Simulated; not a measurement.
# HfB2: valence-band photoemission, part 2 of 3

Wanted: projected DOS of HfB2, weighted into photoemission and X-ray emission spectra, at several levels of theory.

DFT, PBE, plane-wave PAW, default files, scalar-relativistic (the session's first sound run).

So far. Step 2 (Self-consistent run, DOS and bands): The DOS rests on a finite mesh, so a small value at the Fermi level is uncertain. At the Fermi level the DOS is 0.26 states/eV a cell, and on the broadened curves Hf 5d holds 71 % of the total there.

### 3. With spin–orbit coupling

This step: DFT, PBE, plane-wave PAW, default files, with spin-orbit coupling.

Spin–orbit coupling splits and shifts levels of heavy atoms, so the bands are solved again with spinors.

input.yaml reads:

```yaml
crystal:
  lattice:
    - [3.14, 0.0, 0.0]
    - [-1.57, 2.7193197679, 0.0]
    - [0.0, 0.0, 3.48]
  atoms:
    - { symbol: Hf, position: [0.0, 0.0, 0.0] }
    - { symbol: B, position: [0.6666666667, 0.3333333333, 0.5] }
    - { symbol: B, position: [0.3333333333, 0.6666666667, 0.5] }
kpoints:
  mp_grid: { grid: [12, 12, 10] }
  band_path:
    path:
      - [[0.0, 0.0, 0.0], [0.5, 0.0, 0.0], [0.333333, 0.333333, 0.0], [0.0, 0.0, 0.0], [0.0, 0.0, 0.5], [0.5, 0.0, 0.5], [0.333333, 0.333333, 0.5], [0.0, 0.0, 0.5]]
      - [[0.5, 0.0, 0.5], [0.5, 0.0, 0.0]]
      - [[0.333333, 0.333333, 0.5], [0.333333, 0.333333, 0.0]]
    npoints: 10
scf:
  occupations: { method: fermi_dirac, width: 0.05 }
  n_extra_bands: 20
hamiltonian:
  xc: pbe
  pseudopotentials: { kind: paw_fr }
output:
  forces: true
  stress: true
  dos:
    projected: true
    de: 0.05
    e_range: [-30, 12]
    nscf_kmesh: { grid: [24, 24, 18] }
    method: { smearing: { sigma: 0.08, scheme: gaussian } }
  fatbands: true
magnetization:
  noncollinear: true
  spin_orbit: true
```

The run is started by

```bash
$ dft run input.yaml --threads 2 --pin off --max-ram 4096MiB --backend cpu --events-out ev --progress --plain --runs-dir out
```

Numbers of over 12 decimals in the logs are rounded to 6 here.

What it wrote:

```text
[...]
non-collinear run that drives no moment, with spin-orbit: no starting moment large enough to seed its density (crystal.atoms[].spin), no starting occupations that ask for one, no magnetisation constraint and no magnetic field, so the semilocal B_xc is pinned to zero
Crystal: 3 atoms, lattice volume = 29.715 Å³
Basis set: ecut = 420 eV, 563 PW (Γ), exchange–correlation on 48×48×48 points (8 copies of the dense FFT grid, shifted against one another)
Bands: 52, of which v1, the nominal top of the filled ones, is band 32 counted from 1 (31 counted from 0)
Symmetry: 24 space group operations + 24 with time reversal
[...]
k-points: 114 of 1440
Projection manifold: j_resolved (fully-relativistic pseudo-atomic orbitals)
[...]
SCF iter   1: F=—  HF=-16055.548342 eV  |F-HF|=—  |Δ(HF+E_count)|=         —  Δρ=6.69e-2  dr2=2.03e0  dr2_m=0.00e0 (ungated)  ethr=3.10e-3  |M|=0.00e0 ∫|m|=0.00e0 μB  |m|>n=0.0e0 m-floor=0.0e0 τ_xc=0.0e0  β_m=0.30  ⟨swp⟩=4.9  Hψ=12021  notcnv=0  defer=124
[...]
SCF iter   8: F=-16054.849949 eV  HF=-16054.849949 eV  |F-HF|=1.84e-9  |Δ(HF+E_count)|=   1.54e-7  Δρ=2.83e-6  dr2=2.76e-9  dr2_m=0.00e0 (ungated)  ethr=3.13e-10  |M|=0.00e0 ∫|m|=0.00e0 μB  |m|>n=0.0e0 m-floor=0.0e0 τ_xc=0.0e0  ⟨swp⟩=9.6  Hψ=15218  notcnv=0
SCF 1 converged in 8 iterations: F = -16054.849949 eV  dr2 = 2.76e-9
[...]
NSCF: frozen V_eff on 93 k-points
[...]
SCF converged after 8 iterations
Magnetization: |M| = 0.0000 μB,  M = (+0.0000, +0.0000, +0.0000) μB
Absolute magnetization: 0.0000 μB (∫|m|)
  site 0: m = (+0.0000, +0.0000, +0.0000) μB, |m| = 0.0000 μB  (R = 1.04 Å)
  site 1: m = (+0.0000, +0.0000, +0.0000) μB, |m| = 0.0000 μB  (R = 0.75 Å)
  site 2: m = (+0.0000, +0.0000, +0.0000) μB, |m| = 0.0000 μB  (R = 0.75 Å)
Free energy (F): -16054.849949 eV
[...]
Internal energy: -16054.847792 eV  (E = F + TS)
E sigma→0 (E₀):  -16054.848870 eV
Entropy (-TS):   -0.002157 eV (-0.719 meV/atom)
Fermi energy:    20.635675 eV
[...]
--- Stress (GPa, compression-positive) ---
        1.061913       0.000000       0.000000
        0.000000       1.061913       0.000000
        0.000000       0.000000       0.807766
  P = ⅓ Tr σ = 0.9772 GPa (9.772 kbar)
--- Band table (eV; the first three rows and the last of 114) ---
  k-point 0: bands = [... 28 lower, 17.6500, 17.6500, 17.7527, 17.7527, 24.3980, 24.3980, 24.5590, 24.5590, ... 16 higher]
  k-point 1: bands = [... 28 lower, 17.7524, 17.7524, 18.8606, 18.8606, 23.3879, 23.3879, 23.5842, 23.5842, ... 16 higher]
  k-point 2: bands = [... 28 lower, 18.0518, 18.0518, 20.0536, 20.0536, 22.2833, 22.2833, 22.4405, 22.4405, ... 16 higher]
  k-point 113: bands = [... 28 lower, 17.1646, 17.1646, 17.5426, 17.5426, 24.9585, 24.9585, 25.9070, 25.9070, ... 16 higher]
```

Run time: 49 s. Hardware: 2 threads of Intel Xeon 6975P-C (Granite Rapids), shared host; peak memory 1.1 GiB.

This step gave:

| Item | Value |
| --- | --- |
| free energy | -16054.8499 eV |
| energy at zero smearing | -16054.8489 eV |
| smearing term TS | 0.002157 eV |
| Fermi energy | 20.64 eV |
| pressure | 0.9772 GPa |
| share of occupied states in no projected shell | 0.001 of the occupied states in the window |
| DOS at the Fermi level | 0.3112 states/eV/cell |

Electronic bands along the path, in eV, zero at the Fermi level; # counts the bands kept:

```csv
point,#17,#18,#19,#20,#21,#22,#23,#24
Γ,-2.83,-2.83,3.81,3.81,3.98,3.98,4.51,4.51
halfway,-2.34,-2.34,2.03,2.03,3.22,3.22,3.68,3.68
M,-2.94,-2.94,2.07,2.07,2.65,2.65,5.37,5.37
halfway,-0.84,-0.84,-0.59,-0.59,3.31,3.31,4.88,4.88
K,-2.62,-2.62,1.57,1.57,1.75,1.75,3.38,3.38
halfway,-1.39,-1.39,1.47,1.47,1.58,1.58,4.32,4.32
Γ,-2.83,-2.83,3.81,3.81,3.98,3.98,4.51,4.51
halfway,0.06,0.06,1.26,1.26,1.39,1.39,2.73,2.73
A,0.16,0.16,0.26,0.26,0.78,0.78,1.11,1.11
halfway,-1.80,-1.80,2.59,2.59,2.83,2.83,3.16,3.16
L,-2.77,-2.77,3.95,3.95,4.06,4.06,6.11,6.11
halfway,-2.93,-2.93,4.24,4.24,5.30,5.30,6.33,6.33
H,-3.04,-3.04,4.38,4.38,5.32,5.32,6.78,6.78
halfway,-2.20,-2.20,2.90,2.90,3.74,3.74,3.88,3.88
A,0.16,0.16,0.26,0.26,0.78,0.78,1.11,1.11
jump to L,-2.77,-2.77,3.95,3.95,4.06,4.06,6.11,6.11
halfway,-3.26,-3.26,1.33,1.33,4.60,4.60,5.86,5.86
M,-2.94,-2.94,2.07,2.07,2.65,2.65,5.37,5.37
jump to H,-3.04,-3.04,4.38,4.38,5.32,5.32,6.78,6.78
halfway,-2.92,-2.92,3.73,3.73,3.83,3.83,4.12,4.12
K,-2.62,-2.62,1.57,1.57,1.75,1.75,3.38,3.38
```

Of the projections kept (Hf s, Hf d, Hf f, B s, B p, not projected), the largest for each band there; the rest of the weight can lie on other orbitals:

```
point        #17        #18        #19        #20        #21        #22        #23        #24
    Γ   B p 0.94   B p 0.94  Hf d 0.99  Hf d 0.99  Hf d 0.91  Hf d 0.91  Hf d 0.72  Hf d 0.72
    M  Hf d 0.87  Hf d 0.87   B p 0.94   B p 0.94  Hf d 0.98  Hf d 0.98  Hf d 0.72  Hf d 0.72
    K  Hf d 0.52  Hf d 0.52  Hf d 0.76  Hf d 0.76  Hf d 0.74  Hf d 0.74  Hf d 0.79  Hf d 0.79
    Γ   B p 0.94   B p 0.94  Hf d 0.99  Hf d 0.99  Hf d 0.91  Hf d 0.91  Hf d 0.72  Hf d 0.72
    A  Hf d 0.69  Hf d 0.69  Hf d 0.71  Hf d 0.71  Hf d 0.96  Hf d 0.96  Hf d 0.99  Hf d 0.99
    L   B p 0.91   B p 0.91   B s 0.62   B s 0.62  Hf d 0.80  Hf d 0.80  Hf d 0.98  Hf d 0.98
```

Maxima picked by a test of local sharpness, so broad peaks and shoulders can be missing; peaks within 0.45 eV of a curve's cut are left out. Valence peaks, by row:

```
photon energy (eV)  binding energy (eV)  height (% of the maximum within 13 eV)  main shell  its share (%)
              21.2                 7.65                                   24.71        B 2p          46.37
              21.2                 6.25                                   30.89        B 2p          50.02
              21.2                  3.8                                     100       Hf 5d          56.03
              21.2                  2.9                                   84.22       Hf 5d          64.99
               150                12.65                                   76.98       Hf 4f          99.88
               150                 10.9                                     100       Hf 4f          99.78
              1487                28.55                                   9.346       Hf 5p          99.53
              1487                12.65                                   76.97       Hf 4f          99.94
              1487                 10.9                                     100       Hf 4f          99.83
              5415                28.55                                   100.5       Hf 5p          99.82
              5415                12.65                                   76.73       Hf 4f          99.64
              5415                 10.9                                     100       Hf 4f          99.22
```

Spectra as before, but with a recipe of its own (widths, and in some runs the light), which changes peak heights and what is resolved: Gaussian 0.2 eV, Lorentzian 0.2 eV plus 0 times the binding energy, linear light, analyser at 54.7°, Fermi edge at 77 K; some photon energies differ too.

Side by side:

```csv
quantity,this run,base run,difference
DOS at the Fermi level (states/eV/cell),0.3112,0.2638,0.0474
```

### 4. With PBEsol

This step: DFT, PBEsol, plane-wave PAW, default files, scalar-relativistic.

The run is repeated with PBEsol on the same cell, to see how much the levels hang on the functional.

input.yaml, as its differences from that of step 3:

```diff
@@ -19,6 +19,6 @@
   occupations: { method: fermi_dirac, width: 0.05 }
-  n_extra_bands: 20
+  n_extra_bands: 10
 hamiltonian:
-  xc: pbe
-  pseudopotentials: { kind: paw_fr }
+  xc: pbesol
+  pseudopotentials: { kind: paw }
 output:
@@ -31,6 +31,2 @@
     nscf_kmesh: { grid: [24, 24, 18] }
-    method: { smearing: { sigma: 0.08, scheme: gaussian } }
   fatbands: true
-magnetization:
-  noncollinear: true
-  spin_orbit: true
```

What it wrote:

```text
[...]
Crystal: 3 atoms, lattice volume = 29.715 Å³
Basis set: ecut = 420 eV, 563 PW (Γ), exchange–correlation on 48×48×48 points (8 copies of the dense FFT grid, shifted against one another)
Bands: 26, of which v1, the nominal top of the filled ones, is band 16 counted from 1 (15 counted from 0)
Symmetry: 24 space group operations
[...]
k-points: 114 of 1440
[...]
SCF iter   1: F=—  HF=-15906.606375 eV  |F-HF|=—  |Δ(HF+E_count)|=         —  Δρ=5.83e-3  dr2=1.79e-2  ethr=1.77e-3  ⟨swp⟩=5.0  Hψ=11869  notcnv=0  defer=81
[...]
SCF iter   6: F=-15906.600332 eV  HF=-15906.600332 eV  |F-HF|=5.20e-9  |Δ(HF+E_count)|=   1.40e-8  Δρ=9.41e-6  dr2=1.03e-8  ethr=3.13e-10  ⟨swp⟩=8.2  Hψ=13588  notcnv=0
SCF 1 converged in 6 iterations: F = -15906.600332 eV  dr2 = 1.03e-8
[...]
SCF converged after 6 iterations
Free energy (F): -15906.600332 eV
[...]
Internal energy: -15906.597639 eV  (E = F + TS)
E sigma→0 (E₀):  -15906.598986 eV
Entropy (-TS):   -0.002693 eV (-0.898 meV/atom)
Fermi energy:    20.507698 eV
[...]
--- Stress (GPa, compression-positive) ---
       -3.900297       0.000000       0.000000
        0.000000      -3.900297       0.000000
        0.000000       0.000000      -5.269248
  P = ⅓ Tr σ = -4.3566 GPa (-43.566 kbar)
--- Band table (eV; the first three rows and the last of 114) ---
  k-point 0: bands = [... 12 lower, 17.3351, 17.4845, 17.4845, 17.6784, 24.3500, 24.3500, 25.0159, 25.0159, ... 6 higher]
  k-point 1: bands = [... 12 lower, 16.2209, 17.5879, 17.5879, 18.7353, 23.3331, 23.3331, 24.6768, 24.6768, ... 6 higher]
  k-point 2: bands = [... 12 lower, 14.9124, 17.8914, 17.8914, 19.9204, 22.2011, 22.2011, 23.8281, 23.8281, ... 6 higher]
  k-point 113: bands = [... 12 lower, 11.3191, 14.9013, 17.2260, 17.2260, 24.7702, 25.7613, 27.2959, 27.2959, ... 6 higher]
```

Run time: 5.3 s. Hardware: 2 threads; peak memory 0.53 GiB; 10 s of CPU time.

Numbers from this step:

| Item | Value |
| --- | --- |
| free energy | -15906.6003 eV |
| energy at zero smearing | -15906.5990 eV |
| smearing term TS | 0.002693 eV |
| Fermi energy | 20.51 eV |
| pressure | -4.357 GPa |
| share of occupied states in no projected shell | 0.0011 of the occupied states in the window |
| DOS at the Fermi level | 0.2619 states/eV/cell |

The electronic bands at the labelled points (eV, zero at the Fermi level; # counts the bands kept):

```csv
point,#9,#10,#11,#12,#13,#14,#15,#16
Γ,-3.10,-2.95,-2.95,-2.76,3.91,3.91,4.58,4.58
halfway,-5.59,-3.60,-3.10,-2.35,2.04,3.21,3.71,3.86
M,-8.98,-4.19,-3.42,-2.96,2.14,2.62,5.50,5.63
halfway,-8.80,-5.60,-3.80,-0.81,-0.61,3.33,4.87,6.05
K,-8.25,-7.81,-2.64,-2.64,1.67,1.67,3.36,9.34
halfway,-5.81,-4.26,-3.67,-1.40,1.51,1.54,4.32,6.07
Γ,-3.10,-2.95,-2.95,-2.76,3.91,3.91,4.58,4.58
halfway,-6.18,-2.33,-2.33,0.07,1.30,1.30,2.87,2.87
A,-8.43,-1.17,-1.17,0.22,0.22,0.90,0.90,2.13
halfway,-6.67,-5.08,-3.88,-1.79,2.71,2.76,3.10,4.39
L,-7.47,-5.02,-4.78,-2.70,4.00,4.04,6.16,7.12
halfway,-7.97,-5.32,-4.13,-2.90,4.23,5.34,6.43,6.64
H,-9.12,-5.54,-3.21,-3.21,4.33,5.32,6.86,6.86
halfway,-6.13,-5.63,-4.41,-2.20,2.90,3.81,3.81,4.51
A,-8.43,-1.17,-1.17,0.22,0.22,0.90,0.90,2.13
jump to L,-7.47,-5.02,-4.78,-2.70,4.00,4.04,6.16,7.12
halfway,-8.89,-4.34,-3.36,-3.35,1.35,4.60,5.87,6.71
M,-8.98,-4.19,-3.42,-2.96,2.14,2.62,5.50,5.63
jump to H,-9.12,-5.54,-3.21,-3.21,4.33,5.32,6.86,6.86
halfway,-8.70,-6.80,-3.04,-3.04,3.83,3.83,4.01,7.08
K,-8.25,-7.81,-2.64,-2.64,1.67,1.67,3.36,9.34
```

Of the projections kept (Hf s, Hf d, Hf f, B s, B p, not projected), the largest for each band there; the rest of the weight can lie on other orbitals:

```
point         #9        #10        #11        #12        #13        #14        #15        #16
    Γ  Hf d 0.86   B p 0.64   B p 0.64   B p 0.95  Hf d 0.99  Hf d 0.99  Hf d 0.64  Hf d 0.64
    M   B s 0.58  Hf d 0.52   B p 0.97  Hf d 0.87   B p 0.94  Hf d 0.98  Hf d 0.62  Hf d 0.91
    K   B p 0.41   B p 0.73  Hf d 0.53  Hf d 0.53  Hf d 0.75  Hf d 0.75  Hf d 0.79   B p 0.52
    Γ  Hf d 0.86   B p 0.64   B p 0.64   B p 0.95  Hf d 0.99  Hf d 0.99  Hf d 0.64  Hf d 0.64
    A   B p 0.60   B p 0.99   B p 0.99  Hf d 0.69  Hf d 0.69  Hf d 0.99  Hf d 0.99  Hf d 0.84
    L   B p 0.69   B p 0.72  Hf d 0.61   B p 0.92   B s 0.63  Hf d 0.79  Hf d 1.00  Hf d 0.55
```

Side by side:

```csv
quantity,this run,base run,difference
DOS at the Fermi level (states/eV/cell),0.2619,0.2638,-0.00190
```

Of the bands kept, 2 cross the Fermi level on this path.

### 5. With LDA

This step: DFT, LDA, plane-wave PAW, default files, scalar-relativistic.

The run is repeated with LDA on the same cell, to see how much the levels hang on the functional.

input.yaml, as its differences from that of step 4:

```diff
@@ -21,3 +21,3 @@
 hamiltonian:
-  xc: pbesol
+  xc: lda
   pseudopotentials: { kind: paw }
```

What it wrote:

```text
[...]
Crystal: 3 atoms, lattice volume = 29.715 Å³
Basis set: ecut = 420 eV, 563 PW (Γ)
Bands: 26, of which v1, the nominal top of the filled ones, is band 16 counted from 1 (15 counted from 0)
Symmetry: 24 space group operations
[...]
k-points: 114 of 1440
[...]
SCF iter   1: F=—  HF=-15779.664508 eV  |F-HF|=—  |Δ(HF+E_count)|=         —  Δρ=6.05e-3  dr2=1.46e-2  ethr=1.77e-3  ⟨swp⟩=5.0  Hψ=11803  notcnv=0  defer=85
[...]
SCF iter   6: F=-15779.659860 eV  HF=-15779.659860 eV  |F-HF|=6.26e-10  |Δ(HF+E_count)|=   5.14e-8  Δρ=2.48e-6  dr2=5.39e-10  ethr=3.13e-10  ⟨swp⟩=7.7  Hψ=11981  notcnv=0
SCF 1 converged in 6 iterations: F = -15779.659860 eV  dr2 = 5.39e-10
[...]
SCF converged after 6 iterations
Free energy (F): -15779.659860 eV
[...]
Internal energy: -15779.657178 eV  (E = F + TS)
E sigma→0 (E₀):  -15779.658519 eV
Entropy (-TS):   -0.002681 eV (-0.894 meV/atom)
Fermi energy:    20.305203 eV
[...]
--- Stress (GPa, compression-positive) ---
      -10.017570       0.000000       0.000000
        0.000000     -10.017570       0.000000
        0.000000       0.000000     -10.498470
  P = ⅓ Tr σ = -10.1779 GPa (-101.779 kbar)
--- Band table (eV; the first three rows and the last of 114) ---
  k-point 0: bands = [... 12 lower, 17.1673, 17.2879, 17.2879, 17.5205, 24.0962, 24.0962, 24.7476, 24.7476, ... 6 higher]
  k-point 1: bands = [... 12 lower, 16.0706, 17.3908, 17.3908, 18.5582, 23.1130, 23.1130, 24.4155, 24.4155, ... 6 higher]
  k-point 2: bands = [... 12 lower, 14.7732, 17.6928, 17.6928, 19.7261, 21.9917, 21.9917, 23.5811, 23.5811, ... 6 higher]
  k-point 113: bands = [... 12 lower, 11.2176, 14.7553, 17.0741, 17.0741, 24.5402, 25.5391, 27.0685, 27.0685, ... 6 higher]
```

Elapsed: 5.2 s, on 2 threads; peak memory 0.52 GiB.

This step gave:

```
free energy             : -15779.6599 eV
energy at zero smearing : -15779.6585 eV
smearing term TS        : 0.002681 eV
Fermi energy            : 20.31 eV
pressure                : -10.18 GPa
DOS at the Fermi level  : 0.263 states/eV/cell
```

The electronic bands at the labelled points (eV, zero at the Fermi level; # counts the bands kept):

| point | #9 | #10 | #11 | #12 | #13 | #14 | #15 | #16 |
| --- | --- | --- | --- | --- | --- | --- | --- | --- |
| Γ | -3.07 | -2.95 | -2.95 | -2.72 | 3.86 | 3.86 | 4.51 | 4.51 |
| halfway | -5.53 | -3.57 | -3.08 | -2.32 | 2.06 | 3.17 | 3.70 | 3.82 |
| M | -8.85 | -4.17 | -3.40 | -2.93 | 2.15 | 2.59 | 5.47 | 5.56 |
| halfway | -8.67 | -5.55 | -3.78 | -0.80 | -0.60 | 3.32 | 4.83 | 6.02 |
| K | -8.14 | -7.75 | -2.63 | -2.63 | 1.67 | 1.67 | 3.33 | 9.24 |
| halfway | -5.74 | -4.21 | -3.64 | -1.38 | 1.50 | 1.53 | 4.32 | 6.05 |
| Γ | -3.07 | -2.95 | -2.95 | -2.72 | 3.86 | 3.86 | 4.51 | 4.51 |
| halfway | -6.11 | -2.33 | -2.33 | 0.07 | 1.29 | 1.29 | 2.83 | 2.83 |
| A | -8.37 | -1.18 | -1.18 | 0.22 | 0.22 | 0.88 | 0.88 | 2.08 |
| halfway | -6.61 | -5.03 | -3.86 | -1.77 | 2.73 | 2.75 | 3.05 | 4.35 |
| L | -7.38 | -5.00 | -4.75 | -2.63 | 3.99 | 4.12 | 6.08 | 7.08 |
| halfway | -7.88 | -5.28 | -4.09 | -2.84 | 4.17 | 5.41 | 6.36 | 6.64 |
| H | -9.02 | -5.48 | -3.16 | -3.16 | 4.30 | 5.30 | 6.83 | 6.83 |
| halfway | -6.07 | -5.57 | -4.38 | -2.17 | 2.86 | 3.77 | 3.83 | 4.50 |
| A | -8.37 | -1.18 | -1.18 | 0.22 | 0.22 | 0.88 | 0.88 | 2.08 |
| jump to L | -7.38 | -5.00 | -4.75 | -2.63 | 3.99 | 4.12 | 6.08 | 7.08 |
| halfway | -8.80 | -4.32 | -3.33 | -3.31 | 1.39 | 4.57 | 5.80 | 6.74 |
| M | -8.85 | -4.17 | -3.40 | -2.93 | 2.15 | 2.59 | 5.47 | 5.56 |
| jump to H | -9.02 | -5.48 | -3.16 | -3.16 | 4.30 | 5.30 | 6.83 | 6.83 |
| halfway | -8.60 | -6.74 | -3.00 | -3.00 | 3.80 | 3.80 | 3.96 | 7.09 |
| K | -8.14 | -7.75 | -2.63 | -2.63 | 1.67 | 1.67 | 3.33 | 9.24 |

Of the projections kept (Hf s, Hf d, Hf f, B s, B p, not projected), the largest for each band there; the rest of the weight can lie on other orbitals:

```csv
point,#9,#10,#11,#12,#13,#14,#15,#16
Γ,Hf d 0.86,B p 0.64,B p 0.64,B p 0.95,Hf d 1.00,Hf d 1.00,Hf d 0.64,Hf d 0.64
M,B s 0.58,Hf d 0.52,B p 0.97,Hf d 0.87,B p 0.95,Hf d 0.98,Hf d 0.64,Hf d 0.92
K,B p 0.41,B p 0.73,Hf d 0.53,Hf d 0.53,Hf d 0.75,Hf d 0.75,Hf d 0.79,B p 0.52
Γ,Hf d 0.86,B p 0.64,B p 0.64,B p 0.95,Hf d 1.00,Hf d 1.00,Hf d 0.64,Hf d 0.64
A,B p 0.61,B p 0.99,B p 0.99,Hf d 0.69,Hf d 0.69,Hf d 0.99,Hf d 0.99,Hf d 0.84
L,B p 0.70,B p 0.72,Hf d 0.61,B p 0.92,Hf d 0.80,B s 0.63,Hf d 1.00,Hf d 0.55
```

Side by side:

| quantity | this run | base run | difference |
| --- | --- | --- | --- |
| DOS at the Fermi level (states/eV/cell) | 0.263 | 0.2638 | -8.0e-4 |

Of the bands kept, 2 cross the Fermi level on this path.

(Part 2 of 3 ends here.)

[Logs are printed without paths, hosts, clocks, repeated set-up lines and the standing remarks that a program may print on its own settings, such as how far it seeks lower states.]

[Hosts, paths, dates, database ids (printed as entryN), source tags and the programs' standing remarks are cut or masked in the printed files.]

[Maps of the electrostatic potential energy from the program leave out the sawtooth potential of an applied field or a dipole correction, so their vacuum need not be flat; work functions include it.]

[Peak lists hold at most the 14 tallest peaks of each spectrum; further lines can be left out.]
